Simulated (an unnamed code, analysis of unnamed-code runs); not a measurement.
# A hop of O in GeP2O7 (P-1), charge 0, part 2 of 2

How high is the barrier when O changes place in GeP2O7 (P-1)? The case: V_O hop (2.5 Å), charge 0, in a cell of 40 host atoms with 1 O taken out.

unnamed code; plane-wave PAW DFT, PBEsol; nudged elastic band between two relaxed defect structures.

So far, barrier forward (eV): step 4 (nudged elastic band, charge 0, PBEsol) 2.97; step 6 (barrier from single points, HSE06) 3.56.

## 7. Single point at the top of the path, PBEsol

A single point at the top of the band gives the levels near the gap and the populations there.

This step: plane-wave PAW DFT, PBEsol; single point of a defect supercell on a structure of the PBEsol path.

q0.top.probe/input.yaml

```yaml
crystal:
  lattice:
    - [2.89999916, 6.53141013, -0.00181959]
    - [-6.46768047, 6.52599555, -0.00755786]
    - [-0.38725119, -0.32745987, 7.77378942]
  atoms:
    - { symbol: Ge, position: [0.0192655, 0.49804557, 0.50057456] }
    - { symbol: Ge, position: [0.50308317, -0.00458317, 0.49858908] }
[... 3 atom lines left out ...]
    - { symbol: P, position: [0.54602465, 0.68187072, 0.32298975] }
[... 2 atom lines left out ...]
    - { symbol: P, position: [0.12105292, 0.68407305, 0.20463554] }
[... 3 atom lines left out ...]
    - { symbol: O, position: [0.03779858, 0.86061315, 0.18076199] }
    - { symbol: O, position: [0.55783022, 0.37148693, 0.1977141] }
[... 4 atom lines left out ...]
    - { symbol: O, position: [0.28866181, 0.39680635, 0.56150008] }
[... 2 atom lines left out ...]
    - { symbol: O, position: [0.13942476, 0.84593524, 0.63206572] }
[... 2 atom lines left out ...]
    - { symbol: O, position: [0.98232025, 0.64460217, 0.67466785] }
    - { symbol: O, position: [0.05494105, 0.35756652, 0.31365273] }
[... 3 atom lines left out ...]
    - { symbol: O, position: [0.21193147, 0.62691931, 0.381634] }
[... 4 atom lines left out ...]
    - { symbol: O, position: [0.55883693, 0.64819293, 0.12377007] }
[... 2 atom lines left out ...]
    - { symbol: O, position: [0.20981187, 0.59052006, 0.05057937] }
    - { symbol: O, position: [0.74082011, 0.10623283, 0.07351868] }
basis:
  ecutwfc: 420
  xc_grid: 2
hamiltonian:
  xc: pbesol
kpoints:
  mp_grid: { grid: [1, 1, 1] }
scf:
  occupations: { method: fixed }
  max_iter: 100
output:
  forces: true
  eigenvalues: true
  eigenstates: { localisation: true }
  populations: true
  write_density: true
  write_potential: true
  volumetric_format: npy
  elf: true
checkpoint:
  write: "../q0.top.probe.run"
  compress: false
  write_wavefunctions: false
  write_every: 100000
```

Run with:

```console
$ dft run input.yaml --threads 4 --pin off --max-ram 7536MiB --backend cpu --events-out ev --progress --plain --runs-dir out
```

Run time: 3.2 s. Hardware: 4 threads of Arm Neoverse V2, shared host; peak memory 0.57 GiB; 11 s of CPU time.

This step gave:

| Quantity | Value |
| --- | --- |
| free energy | -38083.9603 eV |

From eigenstates.tsv, first k-point; energies on the run's zero. The participation number counts the atoms that a state is spread over, of 39; bands count from 0.

| spin | band | energy (eV) | occupation | participation | largest share on | share |
| --- | --- | --- | --- | --- | --- | --- |
| both | 123 | 3.208 | 2.00 | 15.8 | O30 | 0.13 |
| both | 124 | 3.256 | 2.00 | 14.7 | O33 | 0.14 |
| both | 125 | 3.340 | 2.00 | 11.4 | O17 | 0.15 |
| both | 126 | 3.371 | 2.00 | 17.4 | O15 | 0.12 |
| both | 127 | 3.663 | 2.00 | 12.0 | O18 | 0.15 |
| both | 128 | 5.171 | 2.00 | 7.5 | P6 | 0.28 |
| both | 129 | 6.610 | 0.00 | 6.0 | P9 | 0.35 |
| both | 130 | 7.998 | 0.00 | 13.3 | Ge1 | 0.20 |
| both | 131 | 8.261 | 0.00 | 16.6 | Ge2 | 0.16 |
| both | 132 | 9.030 | 0.00 | 13.5 | Ge3 | 0.21 |
| both | 133 | 9.760 | 0.00 | 17.3 | Ge2 | 0.14 |

Under PBEsol at the zone centre alone, the highest filled state is spread over 8 of 39 atoms, and the lowest empty one, 1.44 eV above it, is spread over 6 of 39 atoms.

Löwdin populations of the atoms near the centre, and their excess over far atoms of the same element, which can also hold differences between inequivalent host sites (the log counts sites from 0):

| atom | distance from the centre (Å) | electrons | excess |
| --- | --- | --- | --- |
| O30 | 0.34 | 6.640 | -0.081 |
| P9 | 1.22 | 3.073 | 0.270 |
| O13 | 2.20 | 6.669 | -0.052 |
| O38 | 2.42 | 6.675 | -0.046 |
| Ge1 | 2.56 | 12.598 | 0.140 |
| P6 | 2.62 | 3.422 | 0.619 |
| O19 | 2.74 | 6.718 | -0.003 |
| O22 | 2.75 | 6.702 | -0.019 |

Valence density in the ab plane at fractional z = 0.352, through the centre, with atoms of P and O within 0.45 Å of it. It is the smooth field of the valence electrons, not physical close to the nuclei.

Ten steps, logarithmic in the rise over the least value, from '0' (0.0 e/Å³) to '9' (6.6 e/Å³), each cell a mean:
```
00001112344321000000
00000013577531000000
00000013689852000000
11100002589863100000
11110012467763100000
12332112456653100000
23555323454444310001
24688633454345542111
23689853345456764211
23579863234456776422
22346642112234676422
22222321000112344322
43211100000000112223
66421000001100000135
88741000001111000136
89852000001221101135
67753100011222223234
56643101233333356654
44443112456544468976
53454212579864469997
54565422479975457987
44555432358875324565
22344432235653211222
00122322233332100000
```
Columns run along a (7.1 Å), rows up along b (9.2 Å). Atoms in or near the plane, at fractional coordinates: P at (0.08, 0.19), P at (0.55, 0.68), O at (0.86, 0.18), O at (0.05, 0.36), O at (0.51, 0.86), O at (0.21, 0.63), O at (0.53, 0.14).

ELF in the ab plane at fractional z = 0.352, through the centre, with atoms of P and O within 0.45 Å of it. It is the smooth field of the valence electrons, not physical close to the nuclei.

Values, 13 rows by 16 columns, each cell a mean:
```
0.05 0.03 0.03 0.07 0.06 0.10 0.41 0.59 0.51 0.30 0.09 0.03 0.04 0.03 0.01 0.02
0.14 0.13 0.05 0.01 0.02 0.20 0.66 0.77 0.61 0.76 0.48 0.08 0.05 0.05 0.02 0.05
0.08 0.10 0.09 0.06 0.04 0.18 0.42 0.66 0.75 0.77 0.57 0.16 0.02 0.01 0.01 0.04
0.26 0.47 0.63 0.58 0.33 0.31 0.78 0.74 0.29 0.30 0.35 0.25 0.16 0.07 0.05 0.13
0.31 0.52 0.70 0.60 0.72 0.44 0.52 0.93 0.63 0.25 0.65 0.77 0.72 0.48 0.19 0.21
0.27 0.29 0.52 0.74 0.82 0.64 0.20 0.40 0.64 0.48 0.51 0.75 0.81 0.71 0.35 0.24
0.28 0.20 0.11 0.19 0.31 0.23 0.05 0.03 0.06 0.07 0.11 0.32 0.52 0.36 0.14 0.20
0.75 0.71 0.49 0.12 0.02 0.01 0.01 0.09 0.27 0.26 0.10 0.02 0.03 0.03 0.24 0.66
0.73 0.69 0.79 0.48 0.05 0.01 0.01 0.04 0.15 0.23 0.14 0.06 0.12 0.12 0.17 0.59
0.51 0.63 0.61 0.36 0.06 0.05 0.32 0.48 0.41 0.31 0.21 0.34 0.68 0.72 0.57 0.43
0.37 0.06 0.35 0.46 0.19 0.08 0.56 0.84 0.71 0.74 0.56 0.37 0.73 0.59 0.58 0.80
0.41 0.31 0.64 0.71 0.54 0.19 0.21 0.66 0.68 0.70 0.72 0.33 0.31 0.67 0.79 0.74
0.09 0.11 0.32 0.49 0.44 0.20 0.09 0.16 0.37 0.50 0.42 0.16 0.04 0.10 0.24 0.23
```
Columns run along a (7.1 Å), rows up along b (9.2 Å). Atoms in or near the plane, at fractional coordinates: P at (0.08, 0.19), P at (0.55, 0.68), O at (0.86, 0.18), O at (0.05, 0.36), O at (0.51, 0.86), O at (0.21, 0.63), O at (0.53, 0.14).

Electrostatic potential energy in the ab plane at fractional z = 0.352, through the centre, with atoms of P and O within 0.45 Å of it. With pseudopotentials it is smooth inside the atoms' cores, unlike the true potential.

Ten even steps from '_' (-46 eV) to '@' (12 eV), each cell a mean:
```
@@@@@@@@@@@@@@@@%%%%%%%%@@@@@@@@@@@@@@@@
@@@@@@@@@@@@@@@@%%++++%%@@@@@@@@@@@@@@@@
@@@@@@@@@@@@@@@@##::..--%%@@@@@@@@@@@@@@
@@@@@@@@@@@@@@@@%%--__::**@@@@@@@@@@@@@@
@@@@@@@@@@@@@@@@%%##--==##@@@@@@@@@@@@@@
@@@@@@@@@@@@@@@@##++--==##%%@@@@@@@@@@@@
@@%%%%##%%@@@@@@##::____--##@@@@@@@@@@@@
@@%%**----##@@@@%%--______++%%@@@@@@@@@@
@@%%**..__--%%@@@@##::__..==++**@@@@@@@@
@@@@%%==::--##@@@@@@##++++**====##@@@@@@
%%%%@@%%####@@@@@@@@@@%%%%%%##++##@@@@%%
%%%%@@@@@@@@@@@@@@@@@@@@@@@@@@@@@@@@@@%%
%%%%%%@@@@@@@@@@@@@@@@@@@@@@@@@@@@@@@@%%
****%%@@@@@@@@@@@@@@@@@@@@@@@@@@@@@@@@%%
::::++@@@@@@@@@@@@@@@@@@@@@@@@@@@@@@@@##
--..--%%@@@@@@@@@@@@@@@@@@@@@@@@@@@@@@%%
**--==%%@@@@@@@@@@@@@@@@%%%%@@@@@@@@@@%%
==--++%%@@@@@@@@@@@@@@%%%%##%%%%####%%**
____..++%%@@@@@@@@%%######**##++::::==++
..____::##@@@@@@%%==::--******++..__..==
++..__::**%%@@@@%%==____==######++::::++
%%**++**##%%@@@@@@##--::==%%%%%%%%%%##%%
@@%%%%%%%%@@@@@@%%%%%%##%%@@@@@@@@@@@@@@
@@@@@@@@@@@@@@@@%%%%%%%%@@@@@@@@@@@@@@@@
```
Columns run along a (7.1 Å; values clipped at the 3rd and 97th percentile), rows up along b (9.2 Å). Atoms in or near the plane, at fractional coordinates: P at (0.08, 0.19), P at (0.55, 0.68), O at (0.86, 0.18), O at (0.05, 0.36), O at (0.51, 0.86), O at (0.21, 0.63), O at (0.53, 0.14).

The distance between the highest filled and the lowest empty level goes from 4.17 eV at the start to 1.44 eV at the top.

## 8. Saddle search from image 4

A minimum-mode search from an image of the band needs no end points, and checks the top by another method.

This step: plane-wave PAW DFT, PBEsol; minimum-mode saddle search in a defect supercell, started from an image of the band.

q0.saddle/input.yaml

```yaml
crystal:
  lattice:
    - [2.89999916, 6.53141013, -0.00181959]
    - [-6.46768047, 6.52599555, -0.00755786]
    - [-0.38725119, -0.32745987, 7.77378942]
  atoms:
    - { symbol: Ge, position: [0.01705242, 0.49947825, 0.50009237] }
    - { symbol: Ge, position: [0.50246381, -0.00505302, 0.49814679] }
    - { symbol: Ge, position: [-0.0041303, 0.00632501, -0.00718673] }
    - { symbol: Ge, position: [0.4963961, 0.50037108, -0.00144257] }
    - { symbol: P, position: [0.07416196, 0.18589417, 0.31510029] }
    - { symbol: P, position: [0.54145138, 0.68307061, 0.31668937] }
    - { symbol: P, position: [0.44530374, 0.30152507, 0.69627685] }
    - { symbol: P, position: [0.93620613, 0.81995264, 0.67807521] }
[... 27 atom lines left out ...]
    - { symbol: O, position: [0.25819132, 0.90252361, 0.92520552] }
    - { symbol: O, position: [0.75923864, 0.4131535, 0.92660519] }
    - { symbol: O, position: [0.21022046, 0.59032931, 0.05301797] }
    - { symbol: O, position: [0.74011939, 0.10609802, 0.07396293] }
basis:
  ecutwfc: 420
  xc_grid: 2
hamiltonian:
  xc: pbesol
kpoints:
  mp_grid: { grid: [1, 1, 1] }
scf:
  occupations: { method: fixed }
  max_iter: 100
output:
  forces: true
saddle:
  mode_guess:
    - [0.0403, 0.025, 0.0155]
    - [0.0092, 0.0114, -0.0052]
[... 3 atom lines left out ...]
    - [0.0403, 0.0042, 0.1728]
[... 2 atom lines left out ...]
    - [-0.1803, -0.5834, -0.1779]
[... 3 atom lines left out ...]
    - [-0.0265, -0.0085, -0.0357]
    - [0.0018, -0.0007, -0.0052]
[... 4 atom lines left out ...]
    - [0.0133, 0.0254, -0.0163]
[... 2 atom lines left out ...]
    - [-0.0085, 0.0302, 0.0027]
[... 2 atom lines left out ...]
    - [0.0211, 0.0587, -0.0179]
    - [0.034, 0.0315, -0.0252]
[... 3 atom lines left out ...]
    - [0.2182, 0.6406, -0.0207]
[... 4 atom lines left out ...]
    - [-0.0733, -0.118, 0.1077]
[... 2 atom lines left out ...]
    - [-0.032, -0.0978, -0.1014]
    - [-0.0031, 0.0155, -0.0135]
  f_tol: 0.03
  max_steps: 40
  order_check: false
```

The job ended after 4.4 min (4 threads; peak memory 0.56 GiB).

The program's message: “Error: the saddle search did not converge after 40 steps: max|allowed force component| = 3.63e-1 eV/Å (threshold 3.0e-2). [...]”

## 9. Summary of results

- barrier forward: 2.97 eV
- barrier backward: 3.14 eV
- end less start: -0.17 eV
- hop length: 2.24 Å
- band iterations, as the log counts them: 23
- barrier from single points, HSE06: 3.56 eV

In words: The top of the band lies 2.97 eV above the start and 3.14 eV above the end. With an assumed prefactor of 1e13 per second it gives one hop a second along this one path at about 1150 K; whether such hops link up through the crystal wasn't checked. Across functionals on this path (PBEsol 2.970 and HSE06 3.560 eV) the forward values spread by 0.590 eV. The order of the top as a saddle was not checked for all atoms, so a bent path could be lower. Keep in mind: sampling at the zone centre alone can move energies of charged and open-shell states by tenths of an eV or more in cells of this size; periodic copies of the defect are only 7.1 Å apart.

[Logs are printed without paths, hosts, clocks, repeated set-up lines and the standing remarks that a program may print on its own settings, such as how far it seeks lower states.]

[Hosts, paths, dates, database ids (printed as entryN), source tags and the programs' standing remarks are cut or masked in the printed files.]
